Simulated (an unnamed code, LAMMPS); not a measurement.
# Site preference of a vacancy of Al in glassy 70Al2O3-30P2O5 (mol %) (762 atoms)

Aim: make a vacancy of Al at several sites of glassy 70Al2O3-30P2O5 (mol %) (762 atoms), relax each, and compare their energies.

Method: Kohn-Sham DFT, revPBE, PAW (set soft_2), plane waves, in the unnamed code.

### 1. The structure

The cell holds 762 atoms: 190 Al, 82 P and 490 O. Cell: a = 20.793 Å, b = 20.793 Å, c = 20.793 Å, α = 90.0°, β = 90.0°, γ = 90.0°. 762 atoms (190 Al, 82 P, 490 O) placed at random at 2.73 g/cm³, melted at 4000 K for 10 ps at fixed volume with the Morse and Coulomb pair potential with partial charges (Pedone, Malavasi, Menziani, Cormack and Segre, J. Phys. Chem. B 110, 11780 (2006)). Quenched from 4000 K to 300 K at 500 K/ps and fixed volume, held 10 ps at zero pressure.

Limits known from the start: The quench rate of 500 K/ps far exceeds what a furnace or splat quench reaches, so expect more defects and frozen-in strain than in a real sample. The network of bonds at the start is that of the classical potential that made the cell, and needn't be the one that DFT or experiment would give. Only the Γ point is sampled, in a cell whose shortest periodic width is 21 Å.

### 2. Single point at the start

A single point comes first, to see the forces before anything moves.

input.yaml reads:

```yaml
crystal:
  lattice:
    - [20.79295, 0.0, 0.0]
    - [0.0, 20.79295, 0.0]
    - [0.0, 0.0, 20.79295]
  atoms:
    - { symbol: Al, position: [0.85125, 0.31964, 0.33629] }
    - { symbol: Al, position: [0.50773, 0.47163, 0.50406] }
    - { symbol: Al, position: [0.11416, 0.83568, 0.80058] }
    - { symbol: Al, position: [0.09063, 0.16043, 0.70677] }
    - { symbol: Al, position: [0.04828, 0.86375, 0.53148] }
    - { symbol: Al, position: [0.3467, 0.77967, 0.71276] }
    - { symbol: Al, position: [0.13072, 0.47707, 0.83999] }
    - { symbol: Al, position: [0.62162, 0.30076, 0.92988] }
    - { symbol: Al, position: [0.22973, 0.54764, 0.0843] }
    - { symbol: Al, position: [0.27423, 0.45298, 0.3871] }
    - { symbol: Al, position: [0.74248, 0.48149, 0.42931] }
    - { symbol: Al, position: [0.93755, 0.08425, 0.47553] }
    - { symbol: Al, position: [0.34884, 0.4102, 0.79271] }
    - { symbol: Al, position: [0.1913, 0.35875, 0.84896] }
    - { symbol: Al, position: [0.99723, 0.99988, 0.57185] }
    - { symbol: Al, position: [0.9046, 0.56081, 0.88022] }
    - { symbol: Al, position: [0.41215, 0.48756, 0.67195] }
    - { symbol: Al, position: [0.32758, 0.22086, 0.98792] }
    - { symbol: Al, position: [0.41901, 0.2668, 0.3664] }
    - { symbol: Al, position: [0.902, 0.82222, 0.48207] }
    - { symbol: Al, position: [0.91518, 0.70234, 0.80043] }
    - { symbol: Al, position: [0.05796, 0.59645, 0.85965] }
    - { symbol: Al, position: [0.5686, 0.13025, 0.19729] }
    - { symbol: Al, position: [0.45872, 0.01484, 0.18913] }
    - { symbol: Al, position: [0.73052, 0.59511, 0.03232] }
    - { symbol: Al, position: [0.04519, 0.51288, 0.6436] }
    - { symbol: Al, position: [0.93435, 0.96123, 0.81612] }
    - { symbol: Al, position: [0.26634, 0.12439, 0.26315] }
    - { symbol: Al, position: [0.09792, 0.71755, 0.60318] }
    - { symbol: Al, position: [0.22898, 0.08872, 0.66479] }
    - { symbol: Al, position: [0.75256, 0.70567, 0.48252] }
    - { symbol: Al, position: [0.72469, 0.72246, 0.34954] }
    [... 724 atom lines left out ...]
    - { symbol: O, position: [0.23665, 0.11835, 0.52784] }
    - { symbol: O, position: [0.89998, 0.61817, 0.2679] }
    - { symbol: O, position: [0.07824, 0.63571, 0.78863] }
    - { symbol: O, position: [0.68386, 0.78671, 0.36514] }
    - { symbol: O, position: [0.17373, 0.5049, 0.76805] }
    - { symbol: O, position: [0.40375, 0.40424, 0.62725] }
kpoints:
  mp_grid: { grid: [1, 1, 1] }
hamiltonian:
  xc: revpbe
scf:
  occupations: { method: fixed }
output:
  forces: true
```

Command:

```sh
dft run input.yaml --threads 32 --pin off --max-ram 143360MiB --backend cuda --events-out ev --progress --plain --runs-dir out
```

Numbers of over 12 decimals in the logs are rounded to 6 here.

Output:

```text
[...]
Pseudopotentials: kind: paw
Pseudopotential: Al, paw, valence charge 3, recommended cutoff 420 eV (normal), Al.paw
Pseudopotential: P, paw, valence charge 5, recommended cutoff 420 eV (normal), P.paw
Pseudopotential: O, paw, valence charge 6, recommended cutoff 420 eV (normal), O.paw
[... 5 lines on functional and potentials left out ...]
device memory: the entry about to start is reckoned to put 49.9 GiB on a device that reports 182.5 GiB free
GPU FFT provider: cuFFT
GPU libraries: cuBLAS 13.8.1, cuFFT 12.4.0, cuSOLVER 12.3.2
GPU matrix products: emulated (plane waves: as basis.precision tells), large ones in fixed point in workspaces of 1.00 GiB
Crystal: 762 atoms, lattice volume = 8989.765 Å³
Basis set: ecut = 420 eV, 175685 PW (Γ), exchange–correlation on 288×288×288 points (8 copies of the dense FFT grid, shifted against one another)
Bands: 2722, of which v1, the nominal top of the filled ones, is band 1960 counted from 1 (1959 counted from 0)
Symmetry: 1 space group operations
Space group: P1 (ITA 1), of the structure as read, at distance tolerance 2.1e-4 Å
k-points: 1
[... 10 lines on functional and potentials left out ...]
Initial density: superposition of atomic densities (neutral atoms: chi_scale 0, normalization atom), corrected by the library's trained network
Initial wavefunctions: pseudopotential atomic-orbital guess
GPU buffer pool allocated for 2985984 grid points (all kernels)
GPU transforms: local potential and band sums: pruned to the plane-wave sphere, on 144×144×144
GPU projectors: on the FFT box's points about the atoms, with room for 4294202 of them (16 bands a pass); a geometry past the room, sums that fail their trial, or a want of GPU memory keeps the tables, and a block in half precision can take them where they are the faster
[...]
SCF iter   1: F=—  HF=-444027.137994 eV  |F-HF|=—  |Δ(HF+E_count)|=         —  Δρ=4.29e-3  dr2=3.11e0  ethr=1.77e-3  ⟨swp⟩=6.0  Hψ=9281  notcnv=0  defer=759
preconditioner: auto → Resta (q_TF=auto, 2.376 Å⁻¹)  ε∞=3.2  [insulator: Δε(μ)=3.126 eV  Ē_g=16.655 eV  n_scr=2006 (ndim 8)  ℏωp=24.5 eV  f_vac=0.094  ε∞_Penn≈3.2]
SCF iter   2: F=—  HF=-444026.420687 eV  |F-HF|=—  |Δ(HF+E_count)|=   7.17e-1  Δρ=2.25e-3  dr2=6.58e-1  ethr=7.93e-5  ⟨swp⟩=4.0  Hψ=4245  notcnv=0  defer=760
SCF iter   3: F=—  HF=-444026.366222 eV  |F-HF|=—  |Δ(HF+E_count)|=   5.45e-2  Δρ=9.74e-4  dr2=1.61e-1  ethr=1.68e-5  ⟨swp⟩=4.0  Hψ=3484  notcnv=0  defer=644
automatic band count: iteration 3 solves 2606 bands in place of 2722: the levels show a gap, and the empty bands left out lie too high to hold charge; the band table lists the bands solved (type scf.n_extra_bands for more)
SCF iter   4: F=—  HF=-444026.341861 eV  |F-HF|=—  |Δ(HF+E_count)|=   2.44e-2  Δρ=4.12e-4  dr2=1.48e-2  ethr=4.10e-6  ⟨swp⟩=4.0  Hψ=3633  notcnv=0  defer=644
SCF iter   5: F=—  HF=-444026.343996 eV  |F-HF|=—  |Δ(HF+E_count)|=   2.13e-3  Δρ=2.54e-4  dr2=4.89e-3  ethr=3.76e-7  ⟨swp⟩=3.0  Hψ=4737  notcnv=0  defer=644
[...]
SCF iter   9: F=—  HF=-444026.358692 eV  |F-HF|=—  |Δ(HF+E_count)|=   6.93e-6  Δρ=3.64e-6  dr2=1.23e-6  ethr=3.79e-10  ⟨swp⟩=4.0  Hψ=5005  notcnv=0  defer=644
SCF iter  10: F=-444026.358694 eV  HF=-444026.358694 eV  |F-HF|=3.14e-8  |Δ(HF+E_count)|=   1.72e-6  Δρ=2.18e-6  dr2=3.60e-7  ethr=2.55e-11  ⟨swp⟩=5.0  Hψ=6961  notcnv=0
SCF 1 converged in 10 iterations: F = -444026.358694 eV  dr2 = 3.60e-7
[...]
SCF converged after 10 iterations
Free energy (F): -444026.358694 eV
Harris-Foulkes:  -444026.358694 eV  (|F-HF|=3.14e-8)
Internal energy: -444026.358694 eV  (E = F + TS)
E sigma→0 (E₀):  -444026.358694 eV
Fermi energy:    5.605553 eV
--- Per-component energies (eV) ---
[...]
Σ components = -444026.358694   (vs F -444026.358694, Δ=0.00e0)
--- Forces (eV/Å), atoms counted from 1 ---
[... 762 lines of forces left out ...]
  max |Σ_I F_I| component: 1.76e-4 eV/Å
```

Run time: 6.3 s. Hardware: 1 × NVIDIA GB200 with 32 threads of Arm Neoverse V2, shared host; peak memory 2.4 GiB.

That memory is the host's; the program planned 49.9 GiB on the GPU.

The r.m.s. force at the start is 1.2 eV/Å.

### 3. Relaxation

With the cell held, the atoms are moved downhill towards a nearby minimum.

input.yaml reads:

```yaml
crystal:
  lattice:
    - [20.79295, 0.0, 0.0]
    - [0.0, 20.79295, 0.0]
    - [0.0, 0.0, 20.79295]
  atoms:
    [... the 762 atom lines of step 2 ...]
kpoints:
  mp_grid: { grid: [1, 1, 1] }
hamiltonian:
  xc: revpbe
scf:
  occupations: { method: fixed }
output:
  forces: true
relax:
  f_tol: 0.05
  max_steps: 120
```

Output:

```text
[...]
Crystal: 762 atoms, lattice volume = 8989.765 Å³
Basis set: ecut = 420 eV, 175685 PW (Γ), exchange–correlation on 288×288×288 points (8 copies of the dense FFT grid, shifted against one another)
Bands: 2722, of which v1, the nominal top of the filled ones, is band 1960 counted from 1 (1959 counted from 0)
Symmetry: 1 space group operations
[...]
k-points: 1
[...]
SCF iter   1: F=—  HF=-444027.137973 eV  |F-HF|=—  |Δ(HF+E_count)|=         —  Δρ=4.29e-3  dr2=3.11e0  ethr=1.77e-3  ⟨swp⟩=6.0  Hψ=9281  notcnv=0  defer=759
[...]
SCF iter   4: F=—  HF=-444026.341861 eV  |F-HF|=—  |Δ(HF+E_count)|=   2.44e-2  Δρ=4.12e-4  dr2=1.48e-2  ethr=4.10e-6  ⟨swp⟩=4.0  Hψ=3633  notcnv=0  defer=644
[...]
SCF iter   8: F=-444026.358686 eV  HF=-444026.358686 eV  |F-HF|=2.66e-7  |Δ(HF+E_count)|=   4.22e-5  Δρ=1.39e-5  dr2=1.49e-5  ethr=1.45e-9  ⟨swp⟩=6.0  Hψ=7575  notcnv=0
SCF 1 converged in 8 iterations: F = -444026.358686 eV  dr2 = 1.49e-5
[...]
relax step   1: F+E_penalty+E_count = -444026.35868577 eV  Δ(F+E_penalty+E_count) = +0.000e0 eV  max|allowed force component| = 5.363e0 eV/Å  Δτ_max = 0.0000 Å  (8 SCF iters, dr2 threshold 6.25e-5 eV, accepted)
[... from here on, the SCF cycles and remarks between the steps are left out ...]
relax step   7: F+E_penalty+E_count = -444092.05921032 eV  Δ(F+E_penalty+E_count) = -1.106e0 eV  max|allowed force component| = 2.174e-1 eV/Å  Δτ_max = 0.2000 Å  (8 SCF iters, dr2 threshold 2.30e-5 eV, accepted)
relax step  13: F+E_penalty+E_count = -444093.00483572 eV  Δ(F+E_penalty+E_count) = -3.598e-2 eV  max|allowed force component| = 2.251e-1 eV/Å  Δτ_max = 0.0182 Å  (5 SCF iters, dr2 threshold 7.07e-5 eV, accepted)
relax step  19: F+E_penalty+E_count = -444093.34467779 eV  Δ(F+E_penalty+E_count) = -4.008e-2 eV  max|allowed force component| = 4.705e-1 eV/Å  Δτ_max = 0.0622 Å  (6 SCF iters, dr2 threshold 9.11e-5 eV, accepted)
relax step  25: F+E_penalty+E_count = -444093.70644488 eV  Δ(F+E_penalty+E_count) = -5.772e-2 eV  max|allowed force component| = 1.884e-1 eV/Å  Δτ_max = 0.0303 Å  (5 SCF iters, dr2 threshold 8.88e-5 eV, accepted)
relax step  31: F+E_penalty+E_count = -444093.82257069 eV  Δ(F+E_penalty+E_count) = -1.259e-2 eV  max|allowed force component| = 1.464e-1 eV/Å  Δτ_max = 0.0239 Å  (6 SCF iters, dr2 threshold 1.13e-5 eV, accepted)
relax step  37: F+E_penalty+E_count = -444093.90100165 eV  Δ(F+E_penalty+E_count) = -1.371e-2 eV  max|allowed force component| = 1.872e-1 eV/Å  Δτ_max = 0.0471 Å  (5 SCF iters, dr2 threshold 3.08e-5 eV, accepted)
relax step  43: F+E_penalty+E_count = -444093.98425247 eV  Δ(F+E_penalty+E_count) = -1.053e-2 eV  max|allowed force component| = 1.477e-1 eV/Å  Δτ_max = 0.0516 Å  (5 SCF iters, dr2 threshold 2.39e-5 eV, accepted)
relax step  44: F+E_penalty+E_count = -444093.99327338 eV  Δ(F+E_penalty+E_count) = -9.021e-3 eV  max|allowed force component| = 1.116e-1 eV/Å  Δτ_max = 0.0531 Å  (5 SCF iters, dr2 threshold 1.62e-5 eV, accepted)
relax step  45: F+E_penalty+E_count = -444094.00160091 eV  Δ(F+E_penalty+E_count) = -8.328e-3 eV  max|allowed force component| = 9.859e-2 eV/Å  Δτ_max = 0.0307 Å  (5 SCF iters, dr2 threshold 7.12e-6 eV, accepted)
relax step  46: F+E_penalty+E_count = -444094.00843007 eV  Δ(F+E_penalty+E_count) = -6.829e-3 eV  max|allowed force component| = 1.188e-1 eV/Å  Δτ_max = 0.0341 Å  (5 SCF iters, dr2 threshold 5.55e-6 eV, accepted)
relax step  47: F+E_penalty+E_count = -444094.01240983 eV  Δ(F+E_penalty+E_count) = -3.980e-3 eV  max|allowed force component| = 1.106e-1 eV/Å  Δτ_max = 0.0175 Å  (5 SCF iters, dr2 threshold 1.10e-5 eV, accepted)
relax step  48: F+E_penalty+E_count = -444094.01531215 eV  Δ(F+E_penalty+E_count) = -2.902e-3 eV  max|allowed force component| = 3.777e-2 eV/Å  Δτ_max = 0.0091 Å  (4 SCF iters, dr2 threshold 1.06e-5 eV, accepted)
relax step  49: F+E_penalty+E_count = -444094.01531368 eV  Δ(F+E_penalty+E_count) = -1.527e-6 eV  max|allowed force component| = 3.775e-2 eV/Å  Δτ_max = 0.0000 Å  (5 SCF iters, accepted)
SCF converged after 5 iterations
Free energy (F): -444094.015314 eV
[...]
Internal energy: -444094.015314 eV  (E = F + TS)
E sigma→0 (E₀):  -444094.015314 eV
Fermi energy:    5.135889 eV
[...]
--- Forces (eV/Å), atoms counted from 1 ---
[... 762 lines of forces left out ...]
  max |Σ_I F_I| component: 6.64e-5 eV/Å
--- Relaxed structure (49 steps of the walk, 47 accepted, 0 SCFs on fresh bases) ---
  F+E_penalty+E_count = -444094.01531368 eV   max|allowed force component| = 3.775e-2 eV/Å
  atoms:
[... 762 atom lines left out ...]
```

Wall time 4.2 min (1 × NVIDIA GB200 with 32 threads); peak memory 2.4 GiB.

The relaxation converged after 49 steps, 67.7 eV below its start, with a largest force component of 0.038 eV/Å.

### 4. Single point at the relaxed geometry

The electronic structure is read at the final geometry, in a run of its own.

input.yaml reads:

```yaml
crystal:
  lattice:
    - [20.79295, 0.0, 0.0]
    - [0.0, 20.79295, 0.0]
    - [0.0, 0.0, 20.79295]
  atoms:
    - { symbol: Al, position: [0.85396, 0.32232, 0.34823] }
    - { symbol: Al, position: [0.50513, 0.46991, 0.5086] }
    - { symbol: Al, position: [0.10609, 0.82884, 0.8056] }
    - { symbol: Al, position: [0.07124, 0.16588, 0.7096] }
    - { symbol: Al, position: [0.0402, 0.8443, 0.51448] }
    - { symbol: Al, position: [0.36047, 0.77595, 0.72534] }
    [... 750 atom lines left out ...]
    - { symbol: O, position: [0.23894, 0.12123, 0.52774] }
    - { symbol: O, position: [0.89638, 0.62151, 0.27074] }
    - { symbol: O, position: [0.07024, 0.64421, 0.78682] }
    - { symbol: O, position: [0.69655, 0.80357, 0.36058] }
    - { symbol: O, position: [0.17049, 0.51492, 0.76488] }
    - { symbol: O, position: [0.39793, 0.42127, 0.62509] }
kpoints:
  mp_grid: { grid: [1, 1, 1] }
hamiltonian:
  xc: revpbe
scf:
  occupations: { method: fixed }
output:
  forces: true
  stress: true
  populations: true
  dos:
    method: { smearing: { sigma: 0.15 } }
    de: 0.1
    projected: { site_lists: { Al: [Al], O: [O], P: [P] } }
  eigenvalues: true
  write_density: true
  write_potential: true
  volumetric_format: npy
  elf: true
```

Output:

```text
[...]
GPU FFT provider: cuFFT
GPU libraries: cuBLAS 13.8.1, cuFFT 12.4.0, cuSOLVER 12.3.2
[...]
Crystal: 762 atoms, lattice volume = 8989.765 Å³
Basis set: ecut = 420 eV, 175685 PW (Γ), exchange–correlation on 288×288×288 points (8 copies of the dense FFT grid, shifted against one another)
Bands: 2722, of which v1, the nominal top of the filled ones, is band 1960 counted from 1 (1959 counted from 0)
Symmetry: 1 space group operations
[...]
k-points: 1
[...]
GPU buffer pool allocated for 2985984 grid points (all kernels)
[...]
SCF iter   1: F=—  HF=-444094.395610 eV  |F-HF|=—  |Δ(HF+E_count)|=         —  Δρ=3.92e-3  dr2=1.91e0  ethr=1.77e-3  ⟨swp⟩=6.0  Hψ=10610  notcnv=0  defer=759
[...]
SCF iter  11: F=-444094.015206 eV  HF=-444094.015206 eV  |F-HF|=5.65e-9  |Δ(HF+E_count)|=   2.62e-9  Δρ=7.17e-7  dr2=3.27e-8  ethr=2.55e-12  ⟨swp⟩=29.0  Hψ=30537  notcnv=0
SCF 1 converged in 11 iterations: F = -444094.015206 eV  dr2 = 3.27e-8
[...]
SCF converged after 11 iterations
Free energy (F): -444094.015206 eV
[...]
Internal energy: -444094.015206 eV  (E = F + TS)
E sigma→0 (E₀):  -444094.015206 eV
Fermi energy:    5.135633 eV
[...]
--- Forces (eV/Å), atoms counted from 1 ---
[... 762 lines of forces left out ...]
  max |Σ_I F_I| component: 1.40e-4 eV/Å
--- Stress (GPa, compression-positive) ---
        3.541571       0.508651       0.326145
        0.508654       4.139230       0.641881
        0.326144       0.641885       3.870818
  P = ⅓ Tr σ = 3.8505 GPa (38.505 kbar)
--- Band table (eV) ---
[... left out ...]
--- Löwdin populations: 762 sites ---
  site symbol       q [e]
[... 762 lines, one an atom, left out ...]
  spilling = 0.012438 (of n_electrons = 3920.000000)
```

It took 16 s on 1 × NVIDIA GB200 with 32 threads; peak memory 5.9 GiB; 55 s of CPU time.

That memory is the host's; the program planned 50.7 GiB on the GPU.

Read from the output:

- free energy: -444094.0152 eV
- free energy per atom: -582.8005 eV/atom
- SCF cycles: 11
- pressure: 3.851 GPa
- r.m.s. force component: 0.00605 eV/Å
- longest force: 0.03986 eV/Å
- Fermi energy: 5.136 eV
- gap (highest filled to lowest empty level): 3.227 eV
- spilling of the projection: 0.01244

[end of part 1 of 2]

[Logs are printed without paths, hosts, clocks, repeated set-up lines and the standing remarks that a program may print on its own settings, such as how far it seeks lower states.]

[Hosts, paths, dates, database ids (printed as entryN), source tags and the programs' standing remarks are cut or masked in the printed files.]
